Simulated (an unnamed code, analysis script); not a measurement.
Entries from a set of simulations; values are calculated unless marked as measured.

## Easy axis and orbital moments of MnTlO2

Symmetry: P-3m1, No. 164, trigonal system. The conventional cell has a = 3.611 Å, b = 3.611 Å, c = 6.983 Å, α = 90.00°, β = 90.00°, γ = 120.00°. Mn has 6 O at 2.45 Å nearest. Nearest to Tl lie 6 O at 3.04 Å. Nearest to O lie 3 Mn at 2.45 Å. Invented: TlCrTe2 (P-3m1) with Mn for Cr, O for Te. Farther neighbours and most contacts between anions are not listed.

```yaml
method: PBE with U = 4 eV on Mn d (ortho-atomic projectors), PAW set soft_1; spinors with self-consistent spin–orbit coupling, one run a direction (and 3 further levels or steps)
program: the unnamed code and analysis script 1
settings_of_one_run: cutoff 420 eV, 12×12×6 k-mesh, Fermi-Dirac occupations, smearing width 0.02 eV, starting moments 4.4 0 0 0 μB
notes: The structure was built from a prototype and need not be the compound’s stable phase. The program’s warnings: filled band counts differ across k points. All of this holds for the ferromagnetic order, the only one run; whether the real compound orders so, or at all, is not tested, and the easy axis hangs on it.
easy_direction_among_those_tried_spin_orbit_part: [001]
hardest_less_easiest_direction_mesh_12x12x6: 0.138 meV a cell of 4 atoms
orbital_moment_of_mn_no_1_along_its_axis_moments_001: -7.0e-4 μB
```

The easy direction among those tried is [001], by 0.138 meV a cell against the hardest one tried, on the mesh 12x12x6. All levels agree on the spin–orbit part's easy direction.

Wall times in the study that this comes from, which may hold more runs than are used here (unnamed code, MnTlO2, 4 atoms, cutoff 420 eV), on shared hosts:

| run | level | k-mesh | hardware | runs | wall time |
| --- | --- | --- | --- | --- | --- |
| SCF | PBE+U, spin-polarised | 6×6×3 | 2 threads of AMD EPYC 7R32 (Zen 2) | 1 | 3.1 s |
| SCF, from a saved state | PBE+U, spin-polarised | 12×12×6 | 2 threads of AMD EPYC 7R32 (Zen 2) | 1 | 10 s |
| SCF | PBE+U, spin-orbit | 8×8×4 | 1 thread of AMD EPYC 7R32 (Zen 2) | 3 | 76 s to 2.5 min each |
| SCF | PBE+U, spin-orbit | 12×12×6 | 1 thread of AMD EPYC 7R32 (Zen 2) | 3 | 3.4 to 8.5 min each |
| SCF and magnetic anisotropy, from a saved state | PBE+U, spin-polarised | 12×12×6 | 2 threads of AMD EPYC 7R32 (Zen 2) | 1 | 1.7 min |

Each time is that of one step. Some steps read the files of earlier runs, which need not all be listed here.

[Logs and program files are shortened in this print: banners, set-up blocks, solver, clock and traceback lines can be left out without a mark of their own.]

[Logs are printed without paths, hosts, clocks, repeated set-up lines and the standing remarks that a program may print on its own settings, such as how far it seeks lower states.]

[Hosts, paths, dates, database ids (printed as entryN), source tags and the programs' standing remarks are cut or masked in the printed files.]
